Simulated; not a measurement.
# GaCuCCl4O (P-1): how G0W0 depends on its starting point, part 2 of 2

One-shot GW is not self-consistent; how far does the start matter for GaCuCCl4O (P-1)?

G0W0 on several functionals, plane waves, PAW. Known limits of the many-body steps: not at the basis limit; d shell near the gap, gap tends to lie low; no spin-orbit coupling; coarse k mesh.

So far. Step 2 (G0W0 on LDA): The gap on the mesh goes from 3.05 eV to 5.83 eV, a correction of +2.79 eV. Between the two edge states, bare exchange in place of the xc potential would open the gap by 12.29 eV, and correlation takes back 9.51 eV.

In doubt: one-shot GW on d or f shells is unsure, so the values of those runs are not to be relied on; masses and optical values from hybrid runs of this build are listed as unsure (step 4), which bears on the screening that GW takes from such a start.

### 3. G0W0 on PBE

One-shot GW remembers its start. Another functional's orbitals and levels show by how much.

This step: G0W0 on PBE, plane waves, PAW; PAW set soft_1.

Contents of input.yaml:

```yaml
crystal:
  lattice:
    - [6.8769, 0.0, 0.0]
    - [0.522228115, 6.9960358808, 0.0]
    - [3.0741926905, 1.1449101349, 8.1219214749]
  atoms:
    - { symbol: Ga, position: [0.2081665666, 0.7574132111, 0.7643240985] }
    - { symbol: Ga, position: [0.7918334334, 0.2425867889, 0.2356759015] }
    - { symbol: Cu, position: [0.022745104, 0.7338024064, 0.2203571138] }
    - { symbol: Cu, position: [0.977254896, 0.2661975936, 0.7796428862] }
    - { symbol: C, position: [0.2827240723, 0.7757339647, 0.2143510568] }
    - { symbol: C, position: [0.7172759277, 0.2242660353, 0.7856489432] }
    - { symbol: Cl, position: [0.9210642142, 0.756937292, 0.9889027727] }
    - { symbol: Cl, position: [0.0789357858, 0.243062708, 0.0110972273] }
    - { symbol: Cl, position: [0.7852164132, 0.9565929156, 0.3873724251] }
    - { symbol: Cl, position: [0.2147835868, 0.0434070844, 0.6126275749] }
    - { symbol: Cl, position: [0.8424017929, 0.4560128272, 0.3819958627] }
    - { symbol: Cl, position: [0.1575982071, 0.5439871728, 0.6180041373] }
    - { symbol: Cl, position: [0.4876463372, 0.6931938752, 0.8219630673] }
    - { symbol: Cl, position: [0.5123536628, 0.3068061248, 0.1780369327] }
    - { symbol: O, position: [0.4396928157, 0.8115366937, 0.2184202269] }
    - { symbol: O, position: [0.5603071843, 0.1884633063, 0.7815797731] }
kpoints:
  mp_grid: { grid: [2, 2, 2] }
hamiltonian:
  xc: pbe
  pseudopotentials: { kind: paw, paw: { folder: soft_1 } }
scf:
  occupations: { method: fixed }
gw:
  n_empty_bands: 412
  ecut_chi: 60
  qp_bands: [v4, c4]
  qp_kpoints: band_edges
  screening: { model: contour_deformation }
```

Command:

```
$ dft run input.yaml --threads 2 --pin off --max-ram 73728MiB --backend cuda --events-out ev --progress --plain --runs-dir out --devices 1 --max-vram 13GiB
```

Numbers of over 12 decimals in the logs are rounded to 6 here.

The log of the run:

```text
GPUs: using 1 of 1 available (devices: 1).
[...]
GPU FFT provider: cuFFT
GPU libraries: cuBLAS 13.8.2, cuFFT 12.4.0, cuSOLVER 12.3.4
Crystal: 16 atoms, lattice volume = 390.754 Å³
Basis set: ecut = 420 eV, 7629 PW (Γ)
Bands: 86, of which v1, the nominal top of the filled ones, is band 70 counted from 1 (69 counted from 0)
Symmetry: 2 space group operations
[...]
k-points: 8
[...]
GPU buffer pool allocated for 138240 grid points (all kernels)
[...]
SCF iter   1: F=—  HF=-31109.338911 eV  |F-HF|=—  |Δ(HF+E_count)|=         —  Δρ=1.02e-1  dr2=4.30e1  ethr=3.10e-3  ⟨swp⟩=5.0  Hψ=2576  notcnv=0  defer=89
[...]
SCF iter  15: F=-31098.115221 eV  HF=-31098.115221 eV  |F-HF|=2.47e-9  |Δ(HF+E_count)|=   1.22e-8  Δρ=1.48e-6  dr2=7.76e-9  ethr=7.14e-11  ⟨swp⟩=14.1  Hψ=3131  notcnv=0
SCF 1 converged in 15 iterations: F = -31098.115221 eV  dr2 = 7.76e-9
[...]
NSCF: frozen V_eff on 8 k-points
[...]
G₀W₀ screening: q 1/8
[... further progress lines ...]
SCF converged after 15 iterations
Free energy (F): -31098.115221 eV
[...]
Internal energy: -31098.115221 eV  (E = F + TS)
E sigma→0 (E₀):  -31098.115221 eV
Fermi energy:    1.715285 eV
[...]
--- Band table (eV; the first three rows and the last of 8) ---
  k-point 0: bands = [... 66 lower, 1.4394, 1.4899, 1.5833, 1.6996, 4.8663, 5.2353, 5.4496, 5.4934, ... 12 higher]
  k-point 1: bands = [... 66 lower, 1.4380, 1.5511, 1.6046, 1.6527, 5.0000, 5.1889, 5.4187, 5.4835, ... 12 higher]
  k-point 2: bands = [... 66 lower, 1.3705, 1.3882, 1.6383, 1.7153, 5.2995, 5.3414, 5.4778, 5.5543, ... 12 higher]
  k-point 7: bands = [... 66 lower, 1.3506, 1.4294, 1.6173, 1.6733, 5.3859, 5.4080, 5.4275, 5.5228, ... 12 higher]
[...]
0    67      1.4394   -39.8775     6.7781   -31.7616  0.7104     0.0523     0.1015  root
     0    68      1.4899   -40.2567     6.8697   -32.0267  0.7100     0.0781     0.1297  root
     0    69      1.5833   -39.5760     6.6170   -31.6376  0.7139     0.2157     0.2619  root
     0    70      1.6996   -38.6654     6.4016   -30.9384  0.7194     0.3293     0.3742  root
     0    71      4.8663   -10.7475    -3.2024   -15.4157  0.8140     6.3590     6.3321  root
     0    72      5.2353   -11.6789    -3.2527   -16.6833  0.7951     7.0401     6.9869  root
     0    73      5.4496   -11.6470    -3.4636   -17.0830  0.7755     7.5161     7.4221  root
     0    74      5.4934   -11.9792    -3.4808   -17.4626  0.7722     7.5999     7.4959  root ?
     1    67      1.4380   -40.0788     6.8098   -31.9327  0.7098     0.0527     0.1016  root
[...]
7    71      5.3859   -11.9643    -3.3977   -17.2826  0.7800     7.3891     7.3065  root
     7    72      5.4080   -11.7726    -3.3651   -17.0512  0.7811     7.4031     7.3216  root
     7    73      5.4275   -11.7639    -3.3837   -17.0875  0.7774     7.4559     7.3674  root
     7    74      5.5228   -12.2373    -3.4260   -17.6220  0.7758     7.5709     7.4815  root
```

It took 26 s on 1 × NVIDIA H100 80GB HBM3 (shared by 6 runs) with 2 threads of AMD EPYC 7R13 (Zen 3), shared host; peak memory 2 GiB.

Numbers from this step:

| Property | Result |
| --- | --- |
| bands summed | 482 |
| RPA ε∞ on this mesh (eigenvalues) | 2.590, 2.728, 2.897 |
| plane waves in the screening matrix | 421 |
| q-points in the mesh | 8 |
| G0W0 gap on the mesh | 5.946 eV |
| k of the valence top | 0, -0.5, 0 |
| k of the conduction bottom | 0, 0, 0 |
| starting gap on the mesh | 3.151 eV |
| Z at the valence top | 0.7191 |
| Z at the conduction bottom | 0.8140 |
| least direct G0W0 gap on the computed points | 5.958 eV |

Against the run with 2×2×2 mesh, 412 empty bands, screening to 60 eV, PAW set soft_1 files on LDA, the gap moves by +0.11 eV, while the start moved by +0.11 eV.

### 4. G0W0 on HSE06

This step: G0W0 on HSE06, plane waves, PAW; PAW set soft_1.

input.yaml, as its differences from that of step 3:

```diff
@@ -25,3 +25,3 @@
 hamiltonian:
-  xc: pbe
+  xc: hse06
   pseudopotentials: { kind: paw, paw: { folder: soft_1 } }
```

The log of the run:

```text
GPUs: using 1 of 1 available (devices: 1).
[...]
davidson cushion auto → on  (no smearing: the cushion is to keep the highest requested band from converging to the state above it; pin scf.eigensolver.cushion to override)
[...]
GPU FFT provider: cuFFT
GPU libraries: cuBLAS 13.8.2, cuFFT 12.4.0, cuSOLVER 12.3.4
Crystal: 16 atoms, lattice volume = 390.754 Å³
Basis set: ecut = 420 eV, 7629 PW (Γ)
[...]
0    73      6.0452   -10.7146    -3.0345   -15.5196  0.8244     7.8503     7.8157  root
     0    74      6.1016   -11.0324    -3.0332   -15.8734  0.8221     7.9470     7.9094  root
[...]
7    71      5.9752   -11.0620    -3.0044   -15.7976  0.8259     7.7381     7.7062  root
     7    72      5.9919   -10.8046    -2.9836   -15.4872  0.8288     7.7204     7.6908  root
     7    73      6.0084   -10.7375    -2.9700   -15.4410  0.8264     7.7741     7.7418  root
     7    74      6.1244   -11.2898    -3.0188   -16.0749  0.8238     7.9250     7.8907  root
[key lines of the parts left out:]
Free energy (F): -31102.528984 eV
Fermi energy:    0.467606 eV
```

The job ended after 2.1 min (1 × NVIDIA H100 80GB HBM3 (shared by 6 runs) with 2 threads; peak memory 2.7 GiB; 2.3 min of CPU time).

This step gave:

| Property | Result |
| --- | --- |
| bands summed | 482 |
| RPA ε∞ on this mesh (eigenvalues) | 2.285, 2.374, 2.459 |
| plane waves in the screening matrix | 421 |
| G0W0 gap on the mesh | 6.582 eV |
| k of the valence top | 0, -0.5, 0 |
| k of the conduction bottom | 0, 0, 0 |
| starting gap on the mesh | 4.935 eV |
| least direct G0W0 gap on the computed points | 6.595 eV |

Against the run with 2×2×2 mesh, 412 empty bands, screening to 60 eV, PAW set soft_1 files on PBE, the gap moves by +0.64 eV, while the start moved by +1.78 eV.

### 5. The starts together

All on the 2×2×2 mesh with 412 empty bands and screening to 60 eV. Times are wall times on 1 × NVIDIA H100 80GB HBM3 (shared by 6 runs) with 2 threads of AMD EPYC 7R13 (Zen 3), shared host, good to a factor of about two.

```
start  starting gap (eV)  shift (eV)  G0W0 gap (eV)  RPA ε∞ (harmonic mean)  Z (valence, conduction)     time
  LDA               3.05       +2.79           5.83                    2.85               0.72, 0.81     31 s
  PBE               3.15       +2.79           5.95                    2.73               0.72, 0.81     26 s
HSE06               4.94       +1.65           6.58                    2.37               0.77, 0.85  2.1 min
```

The parts of the quasiparticle energy at the two band edges (eV; QP = start + Σx + Σc − Vxc):

```
  run               edge  start      Σx     Σc     Vxc     Z    QP
  LDA        valence top   1.35  -38.10   6.22  -30.77  0.72  0.24
  LDA  conduction bottom   4.40  -10.74  -3.29  -15.71  0.81  6.08
  PBE        valence top   1.72  -38.89   6.44  -31.12  0.72  0.39
  PBE  conduction bottom   4.87  -10.75  -3.20  -15.42  0.81  6.33
HSE06        valence top   0.47  -37.38   5.26  -31.74  0.77  0.08
HSE06  conduction bottom   5.40   -9.91  -3.02  -14.19  0.85  6.67
```

For a hybrid start, Vxc holds its share of exact exchange.

### 6. Results

```
G0W0@LDA     : 5.83 eV (start 3.05 eV)
G0W0@PBE     : 5.95 eV (start 3.15 eV)
G0W0@HSE06   : 6.58 eV (start 4.94 eV)
known limits : not at the basis limit; d shell near the gap, gap tends to lie low; no spin-orbit coupling; coarse k mesh
```

**Reading.** The starting gaps span 1.89 eV and the G0W0 gaps 0.75 eV. Between LDA and HSE06, 0.75 eV of the 1.89 eV survives, 40 %. HSE06 screens less than LDA (ε∞ 2.37 against 2.85). Of the 0.75 eV by which its G0W0 gap is higher, the correlation part gives +1.24 eV, and exchange with the one-particle terms, which follow the orbitals, −0.49 eV. The smallest correction, +1.65 eV, is on HSE06, the start nearest to reproducing itself. Bands and cutoff are finite, so the gap is not at the basis limit. The miss can reach some tenths of an eV and take either sign; the mesh is an error of its own. The 2×2×2 mesh is coarse for this cell (its supercell is 14 Å along the shortest edge). The RPA ε∞ on it, from the LDA start, is 2.70, 2.84 and 3.04; such meshes misread the long-range screening, most where the gap is narrow. A d shell, filled or nearly so, lies near the gap. One-shot GW converges very slowly in bands there, not always from below, and on a semilocal start the gap tends to come out low; starts rich in exact exchange can overshoot instead. The many-body steps are scalar-relativistic: spin-orbit coupling is not in them.

[Paths, hosts, dates, memory and timing lines, banners, echoed tables and standing remarks are left out of the program output.]

[Logs are printed without paths, hosts, clocks, repeated set-up lines and the standing remarks that a program may print on its own settings, such as how far it seeks lower states.]

[Runs of the session that timed out or met a known fault of the program may be left out.]

[Cells called generated may have been cut or substituted from an entry of the Crystallography Open Database or the Materials Project.]

[Hosts, paths, dates, database ids (printed as entryN), source tags and the programs' standing remarks are cut or masked in the printed files.]
